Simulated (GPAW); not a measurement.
# Bi2SO2 (Pnnm): G0W0 with GPAW, start to end

Aim: the G0W0 gap of Bi2SO2 (Pnnm) on LDA, step by step.

Main program and level: GPAW 26.7.0; LDA and many-body steps on it, plane waves.

**1. Set-up**

The structure is orthorhombic, space group Pnnm (No. 58). Conventional cell: a = 3.877 Å, b = 11.964 Å, c = 3.843 Å, α = 90.00°, β = 90.00°, γ = 90.00°. Nearest to Bi lie 4 O at 2.24 to 2.38 Å and 2 S at 3.05 Å. Nearest to S lie 4 Bi at 3.05 Å. O has 4 Bi at 2.24 to 2.38 Å nearest. Farther neighbours and most contacts between anions are not listed.

The cell and positions are those that the Materials Project relaxed with its own functionals (PBE, PBE+U or r2SCAN), kept fixed. Spin-orbit coupling is left out unless a step names it.

**2. Ground state**

This step: GPAW 26.7.0; DFT, LDA, plane waves, PAW.

The ground-state density comes first.

File run.py:

```python
import json
import numpy as np
from gpaw.mpi import world
from ase import Atoms
from gpaw import GPAW, PW, FermiDirac

atoms = Atoms(['Bi', 'Bi', 'Bi', 'Bi', 'S', 'S', 'O', 'O', 'O', 'O'],
    cell=[[3.8772959500, 0.0000000000, 0.0000000000],
      [0.0000000000, 11.9636884400, 0.0000000000],
      [0.0000000000, 0.0000000000, 3.8426028900]],
    scaled_positions=[[0.4193374000, 0.8561208300, 0.5000000000],
      [0.5806626000, 0.1438791700, 0.5000000000],
      [0.9193374000, 0.6438791700, 0.0000000000],
      [0.0806626000, 0.3561208300, 0.0000000000],
      [0.0000000000, 0.0000000000, 0.0000000000],
      [0.5000000000, 0.5000000000, 0.5000000000],
      [0.4409972500, 0.7491085300, 0.0000000000],
      [0.5590027500, 0.2508914700, 0.0000000000],
      [0.9409972500, 0.7508914700, 0.5000000000],
      [0.0590027500, 0.2491085300, 0.5000000000]],
    pbc=(True, True, True))
calc = GPAW(mode=PW(600),
    xc='LDA',
    kpts={'size': (6, 2, 6), 'gamma': True},
    occupations=FermiDirac(0.001),
    nbands=-11,
    convergence={'density': 1e-6, 'bands': -3},
    maxiter=100,
    txt='gs.txt')
atoms.calc = calc
res = {'energy': atoms.get_potential_energy()}
kpts = calc.get_ibz_k_points()
res['kpts'] = kpts
res['eigenvalues'] = [calc.get_eigenvalues(kpt=k) for k in range(len(kpts))]
res['n_electrons'] = calc.get_number_of_electrons()
calc.write('gs.gpw')

if world.rank == 0:
    with open('result.json', 'w') as f:
        json.dump(res, f, default=lambda x: x.tolist())
```

Started as:

```bash
mpirun -n 4 gpaw python run.py
```

Numbers of over 12 decimals in the logs are rounded to 6 here.

Output:

```text
__  _  _
 | _ |_)|_||  |
 |__||  | ||/\| - 26.7.0

Input parameters:
  mode=PW(ecut=600.0),
  convergence={'density': 1e-06, 'bands': -3},
  kpts=MonkhorstPack(size=(6, 2, 6), gamma=True),
  maxiter=100,
  nbands=-11,
  occupations=Occupations(name='fermi-dirac', width=0.001, fixmagmom=False),
  xc=XC(name='LDA')
  [... matrices ...]
Diagonalizing LCAO Hamiltonian
Converting LCAO to pw mode
        .---------.
       /|         |
      / |         |
     /  |         |
    /   |  Bi   O |
   /    .---------.
  /    / S       /
 *    /    O   Bi
 | O /  Bi     /
 |  /         /
 | /Bi  O    /
 |/         /
 S---------*

Atoms  # Å, Bohr magnetons
|   | symbol |        x |         y |        z |    initial magnetic moments |
| 0 |     Bi | 1.625895 | 10.242363 | 1.921301 | ( 0.0000,  0.0000,  0.0000) |
| 1 |     Bi | 2.251401 |  1.721326 | 1.921301 | ( 0.0000,  0.0000,  0.0000) |
| 2 |     Bi | 3.564543 |  7.703170 | 0.000000 | ( 0.0000,  0.0000,  0.0000) |
| 3 |     Bi | 0.312753 |  4.260519 | 0.000000 | ( 0.0000,  0.0000,  0.0000) |
| 4 |      S | 0.000000 |  0.000000 | 0.000000 | ( 0.0000,  0.0000,  0.0000) |
| 5 |      S | 1.938648 |  5.981844 | 1.921301 | ( 0.0000,  0.0000,  0.0000) |
| 6 |      O | 1.709877 |  8.962101 | 0.000000 | ( 0.0000,  0.0000,  0.0000) |
| 7 |      O | 2.167419 |  3.001587 | 0.000000 | ( 0.0000,  0.0000,  0.0000) |
| 8 |      O | 3.648525 |  8.983432 | 1.921301 | ( 0.0000,  0.0000,  0.0000) |
| 9 |      O | 0.228771 |  2.980257 | 1.921301 | ( 0.0000,  0.0000,  0.0000) |

Unit cell  # Å
| periodic |        x |         y |        z |   lengths |    angles |
|      yes | 3.877296 |  0.000000 | 0.000000 |  3.877296 | 90.000000 |
|      yes | 0.000000 | 11.963688 | 0.000000 | 11.963688 | 90.000000 |
|      yes | 0.000000 |  0.000000 | 3.842603 |  3.842603 | 90.000000 |

Number of symmetries: 4
Symmetry operations  # r_c * U_cc + t_c -> r_c
|   | kind |            matrix            |
| 0 |  E   |  1, 0, 0,  0, 1, 0,  0, 0, 1 |
| 1 |  σ   |  1, 0, 0,  0, 1, 0,  0, 0,-1 |
| 2 |  C2  | -1, 0, 0,  0,-1, 0,  0, 0, 1 |
| 3 |  i   | -1, 0, 0,  0,-1, 0,  0, 0,-1 |

BZ-sampling:
  Number of BZ points: 72
  Number of IBZ points: 32

  Monkhorst-Pack size: [6, 2, 6]
  Monkhorst-Pack shift: [0.083333, 0.25, 0.083333]

K-points  # in reciprocal-cell coordinates
|     |                                coordinates |     weight |
|   0 | (  0.00000000,   0.00000000,   0.00000000) | 0.01388889 |
|   1 | (  0.00000000,   0.00000000,   0.16666667) | 0.02777778 |
|   2 | (  0.00000000,   0.00000000,   0.33333333) | 0.02777778 |
|   3 | (  0.00000000,   0.00000000,   0.50000000) | 0.01388889 |
|   4 | (  0.00000000,   0.50000000,   0.00000000) | 0.01388889 |
|   5 | (  0.00000000,   0.50000000,   0.16666667) | 0.02777778 |
|   6 | (  0.00000000,   0.50000000,   0.33333333) | 0.02777778 |
|   7 | (  0.00000000,   0.50000000,   0.50000000) | 0.01388889 |
|   8 | (  0.16666667,   0.00000000,   0.00000000) | 0.02777778 |
|   9 | (  0.16666667,   0.00000000,   0.16666667) | 0.05555556 |
| ... |                                            |            |
|  31 | (  0.50000000,   0.50000000,   0.50000000) | 0.01388889 |

Plane wave coefficients: 5976
Cutoff: 600.0 eV

Spin-components: 1 (collinear spins)
Bands:           59
Projectors:      54
Spin-degeneracy: 2
Datatype:        complex128

  Storage: CPU
  Wave functions: 180_130_304 bytes (45_032_576 per core)
  Projectors: 106_856_960 bytes (26_714_240 per core)
  [... matrices ...]
Parallelization:
  kpt:    4
  domain: 1
  band:   1

Density:
  Valence electrons: 96.0
  Components: 1
  Grid points: [24 70 24]
  Charge: 0.0  # |e|

Potential:
  Grid points: [24 70 24]

species:
  Bi:
    name:    Bismuth
    Z:       83.0
    valence: 15
    core:    68
    charge:  0.0  # [|e|]
    compensation charges:
      type: gauss
      rc: 0.38  # [Å]
      lmax: 2
    cutoffs:
      filter: 2.23  # [Å]
      core: 2.33  # [Å]
    projectors
    | kind |    occ | energy [eV] | rcut [Å] |
    |   6s |  2.000 |     -14.665 |    1.286 |
    |   6p |  3.000 |      -4.777 |    1.275 |
    |   5d | 10.000 |     -27.225 |    1.349 |
    |    s |        |      12.546 |    1.286 |
    |    p |        |      22.434 |    1.275 |
    |    d |        |      -0.013 |    1.349 |

    Using partial waves for Bi as LCAO basis

  S:
    name:    Sulfur
    Z:       16.0
    valence: 6
    core:    10
    charge:  0.0  # [|e|]
    compensation charges:
      type: gauss
      rc: 0.24  # [Å]
      lmax: 2
    cutoffs:
      filter: 1.77  # [Å]
      core: 1.66  # [Å]
    projectors
    | kind |    occ | energy [eV] | rcut [Å] |
    |   3s |  2.000 |     -17.278 |    0.974 |
    |   3p |  4.000 |      -7.106 |    0.979 |
    |    s |        |       9.933 |    0.974 |
    |    p |        |      20.105 |    0.979 |
    |    d |        |       0.000 |    0.900 |

    Using partial waves for S as LCAO basis

  O:
    name:    Oxygen
    Z:       8.0
    valence: 6
    core:    2
    charge:  0.0  # [|e|]
    compensation charges:
      type: gauss
      rc: 0.21  # [Å]
      lmax: 2
    cutoffs:
      filter: 1.17  # [Å]
      core: 0.83  # [Å]
    projectors
    | kind |    occ | energy [eV] | rcut [Å] |
    |   2s |  2.000 |     -23.752 |    0.688 |
    |   2p |  4.000 |      -9.195 |    0.598 |
    |    s |        |       3.459 |    0.688 |
    |    p |        |      18.016 |    0.598 |
    |    d |        |       0.000 |    0.619 |

    Using partial waves for O as LCAO basis

Reference energy: -2367914.190859  # eV

eigensolver:
  PPCG
  Converge bands: -3
  niter=2

density mixing:
  MSR1-Mixer
  Pratt-step length: 0.05
  Maximum mixing coefficient: 0.75
  Old densities: 10
  SVD Regularization: 0.005
  Good broyden scale: 1.0
  Trust region scale: 1.0
  Backstep threshold: 4.0
  History deletion threshold: 6.0
  Fourier metric: weight=20.0, sigma=0.015

occupation numbers:
  Fermi-Dirac:
    width: 0.0010  # eV

poisson solver:
  ecut: 4800.0  # eV

xc functional:
  name: None

Initialization done in: 3.873 s

convergence criteria:
- Maximum integral of absolute [dens]ity change: 1e-06 electrons / valence electron
- Maximum [total energy] change in last 3 cyles: 0.0005 eV / valence electron
- Maximum integral of absolute [eigenst]ate change: 4e-08 eV^2 / valence electron
maximum number of iterations: 100

SCF iterations
|iter     |     time |      energy | eigst |  dens |
|iter:   1|  |  -72.562863 | +0.11 |       |
|iter:   2|  |  -70.164245 | -1.25 | -0.96 |
|iter:   3|  |  -64.750331 | -0.80 | -1.02 |
|iter:   4|  |  -64.695789 | -2.07 | -1.56 |
|iter:   5|  |  -64.677229 | -2.34 | -1.80 |
|iter:   6|  |  -64.654570c| -2.81 | -2.11 |
|iter:   7|  |  -64.655569c| -3.33 | -3.00 |
|iter:   8|  |  -64.654945c| -3.72 | -3.16 |
|iter:   9|  |  -64.655004c| -4.11 | -3.59 |
|iter:  10|  |  -64.655014c| -4.58 | -4.31 |
|iter:  11|  |  -64.655015c| -4.60 | -4.69 |
|iter:  12|  |  -64.655015c| -4.60 | -5.40 |
|iter:  13|  |  -64.655015c| -4.49 | -5.61 |
|iter:  14|  |  -64.655015c| -4.62 | -6.07c|
|iter:  15|  |  -64.655015c| -4.91 | -6.59c|
|iter:  16|  |  -64.655015c| -4.84 | -7.19c|
|iter:  17|  |  -64.655015c| -4.80 | -7.58c|
|iter:  18|  |  -64.655015c| -4.87 | -7.75c|
|iter:  19|  |  -64.655015c| -5.23 | -8.05c|
|iter:  20|  |  -64.655015c| -5.12 | -8.49c|
|iter:  21|  |  -64.655015c| -5.20 | -8.72c|
|iter:  22|  |  -64.655015c| -5.68 | -8.95c|
|iter:  23|  |  -64.655015c| -5.65 | -9.29c|
|iter:  24|  |  -64.655015c| -5.71 | -9.24c|
|iter:  25|  |  -64.655015c| -5.75 | -9.63c|
|iter:  26|  |  -64.655015c| -5.80 | -9.94c|
|iter:  27|  |  -64.655015c| -5.88 | -9.84c|
|iter:  28|  |  -64.655015c| -5.88 |-10.28c|
|iter:  29|  |  -64.655015c| -6.00 |-10.24c|
|iter:  30|  |  -64.655015c| -6.10 |-10.50c|
|iter:  31|  |  -64.655015c| -6.11 |-10.51c|
|iter:  32|  |  -64.655015c| -6.50 |-10.85c|
|iter:  33|  |  -64.655015c| -6.54 |-10.67c|
|iter:  34|  |  -64.655015c| -6.66 |-10.69c|
|iter:  35|  |  -64.655015c| -6.70 |-11.04c|
|iter:  36|  |  -64.655015c| -6.75 |-11.94c|
|iter:  37|  |  -64.655015c| -6.77 |-11.93c|
|iter:  38|  |  -64.655015c| -7.05 |-11.91c|
|iter:  39|  |  -64.655015c| -6.94 |-12.22c|
|iter:  40|  |  -64.655015c| -6.87 |-12.96c|
|iter:  41|  |  -64.655015c| -7.08 |-12.79c|
|iter:  42|  |  -64.655015c| -7.15 |-13.73c|
|iter:  43|  |  -64.655015c| -7.31 |-13.39c|
|iter:  44|  |  -64.655015c| -7.45c|-13.88c|

Converged in 44 steps
SCF loop duration: 96.696 s (2.198 s/step)
Energy contributions relative to reference atoms: (reference = -2367914.190859)
  [... matrices ...]
Energy contributions:
  Kinetic:         113.884152
  Coulomb:        -106.983800
  Zero:             -5.706158
  External:          0.000000
  Xc:              -65.849209
  Entropy:          -0.000000
  Spinorbit:         0.000000
  ----------------------------
  Free energy:     -64.655015
  Extrapolated:    -64.655015

dipole moment: (-12.419678, -38.321851, -63.852710)  # |e|*Ang

Fermi level: 6.625
Eigenvalues  # (at kpt = [0.000, 0.000, 0.000])
| band index |      eig [eV] | occ [0-2] |
|          0 |       -16.296 |     2.000 |
|        ... |               |           |
|         40 |         4.350 |     2.000 |
|         41 |         4.815 |     2.000 |
|         42 |         5.551 |     2.000 |
|         43 |         5.584 |     2.000 |
|         44 |         5.587 |     2.000 |
|         45 |         5.924 |     2.000 |
|         46 |         6.100 |     2.000 |
|         47 |         6.188 |     2.000 |
|         48 |         7.261 |     0.000 |
[...]
|         52 |        10.138 |     0.000 |
|         53 |        11.011 |     0.000 |
|         54 |        11.292 |     0.000 |
|         55 |        11.333 |     0.000 |
|        ... |               |           |
|         58 |        12.825 |     0.000 |

Gap: 0.737 eV
Transition (v -> c):
  (s=0, k=28, n=47, [0.50, 0.50, 0.00]) -> (s=0, k=0, n=48, [0.00, 0.00, 0.00])
Direct/indirect transitions are different
Direct gap: 1.074 eV
Transition at: (s=0, k=0, n=47, [0.00, 0.00, 0.00])
# Writing to gs.gpw (mode='')
  [... matrices ...]
```

It took 1.7 min on 4 MPI ranks of AMD EPYC 9R14 (Zen 4), shared host; peak memory 1.2 GiB.

Numbers from this step:

| Item | Value |
| --- | --- |
| total energy | -64.6550 eV |
| gap | 0.7375 eV |
| k of the valence top | 0.5, 0.5, 0 |
| k of the conduction bottom | 0, 0, 0 |
| least direct gap | 1.074 eV |

The gap is indirect, with the least direct gap 0.34 eV higher.

**3. Empty states on the mesh, 4×1×4 mesh, 609 bands**

The sums over transitions need many empty states on a uniform mesh; this step solves for them.

File run.py:

```python
import json
import numpy as np
from gpaw.mpi import world
from gpaw import GPAW

calc = GPAW('gs.gpw').fixed_density(kpts={'size': (4, 1, 4), 'gamma': True},
    parallel={'domain': 1, 'band': 1},
    txt='nscf.txt')
calc.diagonalize_full_hamiltonian(nbands=609)
calc.write('full.gpw', mode='all')
res = {}
kpts = calc.get_ibz_k_points()
res['kpts'] = kpts
res['eigenvalues'] = [calc.get_eigenvalues(kpt=k) for k in range(len(kpts))]
res['n_electrons'] = calc.get_number_of_electrons()

if world.rank == 0:
    with open('result.json', 'w') as f:
        json.dump(res, f, default=lambda x: x.tolist())
```

Started as:

```bash
mpirun -n 4 gpaw python run.py
```

Output:

```text
Diagonalizing LCAO Hamiltonian
Converting LCAO to pw mode
convergence criteria:
- Maximum integral of absolute [eigenst]ate change: 4e-08 eV^2 / valence electron
maximum number of iterations: 100

SCF iterations
|iter     |     time |      energy | eigst |  dens |
|iter:   1|  |             | +0.26 |       |
|iter:   2|  |             | -1.23 |       |
|iter:   3|  |             | -2.20 |       |
[...]
|iter:  48|  |             | -6.02 |       |
|iter:  49|  |             | -6.08 |       |
[... further lines of this kind ...]
|iter:  85|  |             | -7.41c|       |
SCF steps: 85
  __  _  _
 | _ |_)|_||  |
 |__||  | ||/\| - 26.7.0

Input parameters:
  mode=PW(ecut=600.0),
  convergence={'density': 1e-06, 'bands': -3},
  gpts=array([24, 70, 24]),
  kpts=MonkhorstPack(size=(4, 1, 4), gamma=True),
  maxiter=100,
  nbands=59,
  occupations=Occupations(name='fermi-dirac', width=0.001, fixmagmom=False),
  parallel={'domain': 1, 'band': 1},
  xc=XC(name='LDA')
Matrix size: 5963x5963
# Writing to full.gpw (mode='all')
  [... matrices ...]

timing:  # [seconds]
  Total: 262.019  # ━━━━━━━━━━━━━━━━━━━━━━━━━━━━━━━━━━━━━━━━━━━━━━━━━━━━━━━━━
```

Run time: 5.2 min. Hardware: 4 MPI ranks; peak memory 12 GiB.

Numbers from this step:

```
gap                                                           : 0.7403 eV
k of the valence top                                          : 0.5, 0, 0
k of the conduction bottom                                    : 0, 0, 0
least direct gap                                              : 1.074 eV
k points computed                                             : 9
lowest point of the top converged band, above the valence top : 113.5112 eV
```

On this mesh the gap is 0.740 eV.

(Part 1 of 2 ends here.)

[Paths, hosts, dates, memory and timing lines, banners, echoed tables and standing remarks are left out of the program output.]

[Logs are printed without paths, hosts, clocks, repeated set-up lines and the standing remarks that a program may print on its own settings, such as how far it seeks lower states.]

[Runs of the session that timed out or met a known fault of the program may be left out.]

[Hosts, paths, dates, database ids (printed as entryN), source tags and the programs' standing remarks are cut or masked in the printed files.]
